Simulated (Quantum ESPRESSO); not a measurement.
System: AlN, space group F-43m.

```xyz
2
Lattice="-2.1665 0.0000 2.1665 0.0000 2.1665 2.1665 -2.1665 2.1665 0.0000" Properties=species:S:1:pos:R:3 pbc="T T T"
Al    0.0000    0.0000    0.0000
N    -3.2498    3.2498    3.2498
```

Computed with Quantum ESPRESSO 7.5: DFT LDA, scalar-relativistic, plane waves, PseudoDojo norm-conserving pseudopotentials. Run with cutoff 84 Ry, 8×8×8 k-mesh, fixed occupations, response threshold 1.00e-18, field response on, 4×4×4 q-mesh.

Predict the Born charge (rows field, columns displacement), before the sum rule.

Neutrality makes the Born charges add up to zero. The most electronegative element, N, alone carries negative charge. Mean Born charge (rows field, columns displacement), before the sum rule: Al1 2.53, N2 -2.53 e.

Born charge (rows field, columns displacement), before the sum rule (e), principal values of the symmetric part by kind of site:

```tsv
atom	atoms with these values	low	middle	high	mean
Al1	1	2.53	2.53	2.53	2.53
N2	1	-2.53	-2.53	-2.53	-2.53
```

In full for N2:

```
-2.53  0.00  0.00
 0.00 -2.53  0.00
 0.00  0.00 -2.53
```

Measured cost of this study's runs, whether or not they are used above (LDA, AlN, 2 atoms, k-mesh 8×8×8, cutoff 84 Ry), all on 4 MPI ranks of Intel Xeon Platinum 8375C at 2.90GHz (Ice Lake), shared host:

| program | run | q-mesh | wall time |
| --- | --- | --- | --- |
| Quantum ESPRESSO's pw.x | SCF | – | 2.9 s |
| Quantum ESPRESSO's ph.x | phonons by linear response | 4×4×4 | 8.3 min |

Each time is that of one step. Some steps read the files of earlier runs, which need not all be listed here.

[Host names and launcher messages were left out of these logs when they were recorded.]

[Logs are printed without paths, hosts, clocks, repeated set-up lines and the standing remarks that a program may print on its own settings, such as how far it seeks lower states.]

[Hosts, paths, dates, database ids (printed as entryN), source tags and the programs' standing remarks are cut or masked in the printed files.]
